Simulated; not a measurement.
**Phonons of TiPd (Pm-3m) against volume**

Does TiPd (Pm-3m) expand much on heating, by its phonons?

Method: DFT PBEsol, scalar-relativistic, plane waves, PAW; PAW set soft_1.

Most raw output is cut from this account.

**1. The starting structure**

It takes space group Pm-3m (No. 221, cubic). Conventional cell: a = 3.132 Å, b = 3.132 Å, c = 3.132 Å, α = 90.00°, β = 90.00°, γ = 90.00°. Nearest to Ti lie 8 Pd at 2.71 Å. Nearest to Pd lie 8 Ti at 2.71 Å. Farther neighbours are not listed.

**2. Phonons on a q mesh**

The cell comes from relaxations at this level that are not shown. Stability and thermal properties need the whole zone. Linear response on a 4×4×4 q mesh gives force constants as far as a supercell of that size would.

input.yaml reads:

```yaml
crystal:
  lattice:
    - [3.1319259469, 0.0, 0.0]
    - [0.0, 3.1319259469, 0.0]
    - [0.0, 0.0, 3.1319259469]
  atoms:
    - { symbol: Ti, position: [0.5, 0.5, 0.5] }
    - { symbol: Pd, position: [0.0, 0.0, 0.0] }
kpoints:
  mp_grid: { grid: [16, 16, 16] }
hamiltonian:
  xc: pbesol
  pseudopotentials: { kind: paw, paw: { folder: soft_1 }, xc_functional: pbe }
scf:
  occupations: { method: methfessel_paxton, width: 0.2 }
output:
  eigenvalues: true
phonons:
  method: dfpt
  qmesh: [4, 4, 4]
  temperatures: { t_max: 1000, t_step: 50 }
  qpath:
    path:
      - [[0.0, 0.0, 0.0], [0.0, 0.5, 0.0], [0.5, 0.5, 0.0], [0.0, 0.0, 0.0], [0.5, 0.5, 0.5], [0.0, 0.5, 0.0]]
      - [[0.5, 0.5, 0.5], [0.5, 0.5, 0.0]]
    npoints: 10
```

Run with:

```console
> dft run input.yaml --threads 4 --pin off --max-ram 10240MiB --backend cpu --events-out ev --progress --plain --runs-dir out
```

The job ended after 11 min (4 threads of Arm Neoverse V1, shared host; peak memory 3.7 GiB; 43 min of CPU time).

This step gave:

* volume per atom: 15.36 Å³
* gap on the k-mesh: 0 eV
* sum-rule residual before enforcement: 1.08e-4 eV/Å²
* lowest frequency on the path: -89.04 cm⁻¹
* point group: m-3m
* highest frequency on the path or at a solved wavevector: 245.6 cm⁻¹
* highest optical mode at the zone centre (no LO-TO term): 175.2 cm⁻¹
* lowest optical zone-centre mode: 175.2 cm⁻¹
* lowest mode on the q mesh (acoustic modes at Γ apart): -86.62 cm⁻¹

Frequencies (cm⁻¹) solved at each irreducible wavevector; negative means imaginary. Frequencies by wavevector, by row:

| q in reciprocal lattice units | star | mode 1 | mode 2 | mode 3 | mode 4 | mode 5 | mode 6 |
| --- | --- | --- | --- | --- | --- | --- | --- |
| 0 0 0 | 1 | 0 | 0 | 0 | 175.2 | 175.2 | 175.2 |
| 0 0 0.25 | 6 | 54.5 | 54.5 | 70.7 | 171.5 | 171.5 | 181.9 |
| 0 0 -0.5 | 3 | 78.1 | 84.5 | 84.5 | 166.8 | 166.8 | 242.8 |
| 0 0.25 0.25 | 12 | -67 | 23.8 | 66.8 | 160.8 | 189.7 | 190.4 |
| 0 0.25 -0.5 | 12 | -65.7 | -44.4 | 72.1 | 160.2 | 199.6 | 245.2 |
| 0 -0.5 -0.5 | 3 | -84.8 | -84.8 | 42.8 | 158.1 | 238.3 | 238.3 |
| 0.25 0.25 0.25 | 8 | -86.6 | -23.3 | -23.3 | 181.5 | 181.5 | 192.2 |
| 0.25 0.25 -0.5 | 12 | -74.1 | -52.5 | 64.3 | 174.9 | 184.8 | 237.4 |
| 0.25 -0.5 -0.5 | 6 | -45.4 | -45.4 | 45.1 | 161.1 | 228.2 | 228.2 |
| -0.5 -0.5 -0.5 | 1 | 50.7 | 50.7 | 50.7 | 210.4 | 210.4 | 210.4 |

Symmetry leaves 10 wavevectors to solve. The lowest mode among them, the acoustic zeros apart, lies at q = (0.25, 0.25, 0.25) and is imaginary, 86.6i cm⁻¹, so the energy falls along it.

**3. Relaxing at another volume, volume ratio 0.97**

The volume is scaled by 0.97 and held; symmetry leaves nothing to relax, so this is a single point. The modes can then be followed against volume.

input.yaml, the sections that differ from step 2:

```yaml
crystal:
  lattice:
    - [3.1002881682, 0.0, 0.0]
    - [0.0, 3.1002881682, 0.0]
    - [0.0, 0.0, 3.1002881682]
  atoms:
    - { symbol: Ti, position: [0.5, 0.5, 0.5] }
    - { symbol: Pd, position: [0.0, 0.0, 0.0] }
output:
  forces: true
  stress: true
  eigenvalues: true
# kpoints, hamiltonian, scf: as in step 2
# phonons: removed
```

The job ended after 2.4 s (4 threads; peak memory 0.39 GiB).

This step gave:

```
pressure        : 5.573 GPa
volume per atom : 14.90 Å³
```

The run ends at a pressure of 5.57 GPa.

**4. Phonons at the other volume, volume ratio 0.97**

The phonons are repeated at this volume on the same k and q meshes.

Edit input.yaml of step 3 so:

```diff
@@ -16,4 +16,11 @@
 output:
-  forces: true
-  stress: true
   eigenvalues: true
+phonons:
+  method: dfpt
+  qmesh: [4, 4, 4]
+  temperatures: { t_max: 1000, t_step: 50 }
+  qpath:
+    path:
+      - [[0.0, 0.0, 0.0], [0.0, 0.5, 0.0], [0.5, 0.5, 0.0], [0.0, 0.0, 0.0], [0.5, 0.5, 0.5], [0.0, 0.5, 0.0]]
+      - [[0.5, 0.5, 0.5], [0.5, 0.5, 0.0]]
+    npoints: 10
```

Elapsed: 11 min, on 4 threads; peak memory 3.6 GiB; 42 min of CPU time.

Numbers from this step:

| Quantity | Value |
| --- | --- |
| sum-rule residual before enforcement | 1.41e-5 eV/Å² |
| lowest frequency on the path | -92.33 cm⁻¹ |
| highest frequency on the path or at a solved wavevector | 260.6 cm⁻¹ |
| highest optical mode at the zone centre (no LO-TO term) | 190.4 cm⁻¹ |
| lowest optical zone-centre mode | 190.4 cm⁻¹ |
| lowest mode on the q mesh (acoustic modes at Γ apart) | -89.47 cm⁻¹ |

Frequencies (cm⁻¹) solved at each irreducible wavevector; negative means imaginary. Frequencies by wavevector, by row:

| q in reciprocal lattice units | star | mode 1 | mode 2 | mode 3 | mode 4 | mode 5 | mode 6 |
| --- | --- | --- | --- | --- | --- | --- | --- |
| 0 0 0 | 1 | 0 | 0 | 0 | 190.4 | 190.4 | 190.4 |
| 0 0 0.25 | 6 | 58.8 | 58.8 | 78.5 | 184.4 | 184.4 | 194.3 |
| 0 0 -0.5 | 3 | 90.1 | 92.9 | 92.9 | 176.7 | 176.7 | 254.4 |
| 0 0.25 0.25 | 12 | -71.7 | 35.8 | 73.3 | 172.8 | 201.2 | 207.4 |
| 0 0.25 -0.5 | 12 | -67.7 | -46 | 81.7 | 170.9 | 215.3 | 260.6 |
| 0 -0.5 -0.5 | 3 | -88.9 | -88.9 | 56 | 170 | 256.2 | 256.2 |
| 0.25 0.25 0.25 | 8 | -89.5 | -16.9 | -16.9 | 196.3 | 196.3 | 206 |
| 0.25 0.25 -0.5 | 12 | -75.3 | -53.1 | 75.5 | 185.9 | 200.6 | 252.9 |
| 0.25 -0.5 -0.5 | 6 | -39.9 | -39.9 | 59.5 | 173.2 | 244 | 244 |
| -0.5 -0.5 -0.5 | 1 | 66.7 | 66.7 | 66.7 | 222.6 | 222.6 | 222.6 |

The highest optical mode at the zone centre (no LO-TO term) is 190.4 cm⁻¹, +15.2 cm⁻¹ against the base run.

**5. Relaxing at another volume, volume ratio 1.03**

The volume is scaled by 1.03 and held; symmetry leaves nothing to relax, so this is a single point. The modes can then be followed against volume.

input.yaml, the sections that differ from step 4:

```yaml
crystal:
  lattice:
    - [3.1629371315, 0.0, 0.0]
    - [0.0, 3.1629371315, 0.0]
    - [0.0, 0.0, 3.1629371315]
  atoms:
    - { symbol: Ti, position: [0.5, 0.5, 0.5] }
    - { symbol: Pd, position: [0.0, 0.0, 0.0] }
output:
  forces: true
  stress: true
  eigenvalues: true
# kpoints, hamiltonian, scf: as in step 4
# phonons: removed
```

Run time: 2.1 s. Hardware: 4 threads; peak memory 0.39 GiB.

This step gave:

```
pressure        : -4.727 GPa
volume per atom : 15.82 Å³
```

The run ends at a pressure of -4.73 GPa.

**6. Phonons at the other volume, volume ratio 1.03**

Edit input.yaml of step 5 so:

```diff
@@ -16,4 +16,11 @@
 output:
-  forces: true
-  stress: true
   eigenvalues: true
+phonons:
+  method: dfpt
+  qmesh: [4, 4, 4]
+  temperatures: { t_max: 1000, t_step: 50 }
+  qpath:
+    path:
+      - [[0.0, 0.0, 0.0], [0.0, 0.5, 0.0], [0.5, 0.5, 0.0], [0.0, 0.0, 0.0], [0.5, 0.5, 0.5], [0.0, 0.5, 0.0]]
+      - [[0.5, 0.5, 0.5], [0.5, 0.5, 0.0]]
+    npoints: 10
```

Run time: 11 min. Hardware: 4 threads; peak memory 3.8 GiB; 43 min of CPU time.

Numbers from this step:

```yaml
sum_rule_residual_before_enforcement: 4.55e-5 eV/Å²
lowest_frequency_on_the_path: -86.15 cm⁻¹
highest_frequency_on_the_path_or_at_a_solved_wavevector: 232.2 cm⁻¹
highest_optical_mode_at_the_zone_centre_no_lo_to_term: 160.3 cm⁻¹
lowest_optical_zone_centre_mode: 160.3 cm⁻¹
lowest_mode_on_the_q_mesh_acoustic_modes_at_gamma_apart: -84.09 cm⁻¹
```

The highest optical mode at the zone centre (no LO-TO term) is 160.3 cm⁻¹, -14.9 cm⁻¹ against the base run.

**7. Grüneisen parameters**

The Grüneisen parameter of a mode is minus the logarithmic change of its frequency with volume, −d ln ω / d ln V; weighted by heat capacity it gives the expansion.

Numbers from this step:

* bulk modulus: 171.6 GPa

Phonon branches along the path, in cm⁻¹:

| point | branch 1 | branch 2 | branch 3 | branch 4 | branch 5 | branch 6 |
| --- | --- | --- | --- | --- | --- | --- |
| Γ | 0 | 0 | 0 | 175 | 175 | 175 |
| halfway | 54 | 54 | 71 | 172 | 172 | 182 |
| X | 78 | 84 | 84 | 167 | 167 | 243 |
| halfway | -66 | -44 | 72 | 160 | 200 | 245 |
| M | -85 | -85 | 43 | 158 | 238 | 238 |
| halfway | -67 | 24 | 67 | 161 | 190 | 190 |
| Γ | 0 | 0 | 0 | 175 | 175 | 175 |
| halfway | -87 | -23 | -23 | 182 | 182 | 192 |
| R | 51 | 51 | 51 | 210 | 210 | 210 |
| halfway | -74 | -52 | 64 | 175 | 185 | 237 |
| X | 78 | 84 | 84 | 167 | 167 | 243 |
| jump to R | 51 | 51 | 51 | 210 | 210 | 210 |
| halfway | -45 | -45 | 45 | 161 | 228 | 228 |
| M | -85 | -85 | 43 | 158 | 238 | 238 |

The same for volume x 0.97:

| point | branch 1 | branch 2 | branch 3 | branch 4 | branch 5 | branch 6 |
| --- | --- | --- | --- | --- | --- | --- |
| Γ | 0 | 0 | 0 | 190 | 190 | 190 |
| X | 90 | 93 | 93 | 177 | 177 | 254 |
| M | -89 | -89 | 56 | 170 | 256 | 256 |
| Γ | 0 | 0 | 0 | 190 | 190 | 190 |
| R | 67 | 67 | 67 | 222 | 222 | 222 |
| X | 90 | 93 | 93 | 177 | 177 | 254 |
| R | 67 | 67 | 67 | 222 | 222 | 222 |
| M | -89 | -89 | 56 | 170 | 256 | 256 |

The same for volume x 1.03:

| point | branch 1 | branch 2 | branch 3 | branch 4 | branch 5 | branch 6 |
| --- | --- | --- | --- | --- | --- | --- |
| Γ | 0 | 0 | 0 | 160 | 160 | 160 |
| X | 66 | 76 | 76 | 157 | 157 | 231 |
| M | -81 | -81 | 26 | 147 | 221 | 221 |
| Γ | 0 | 0 | 0 | 160 | 160 | 160 |
| R | 31 | 31 | 31 | 198 | 198 | 198 |
| X | 66 | 76 | 76 | 157 | 157 | 231 |
| R | 31 | 31 | 31 | 198 | 198 | 198 |
| M | -81 | -81 | 26 | 147 | 221 | 221 |

**8. What came out**

| Property | Result |
| --- | --- |
| bulk modulus | 172 GPa |

**Reading.** No expansion is given, because modes are imaginary at one volume or more. The highest optical mode at Γ goes from 190 to 160 cm⁻¹ as the cell grows, a Grüneisen parameter of 2.86. Branches are matched by rank, so values near crossings are rough. With no gap, or one that is small against the smearing, the frequencies hang on the k mesh and the smearing, most of all near Kohn anomalies. The PAW files were made for PBE and serve the other functionals too. A phonon run warned that its eigensolver left some bands unconverged in a pass.

[Logs are printed without paths, hosts, clocks, repeated set-up lines and the standing remarks that a program may print on its own settings, such as how far it seeks lower states.]

[Hosts, paths, dates, database ids (printed as entryN), source tags and the programs' standing remarks are cut or masked in the printed files.]
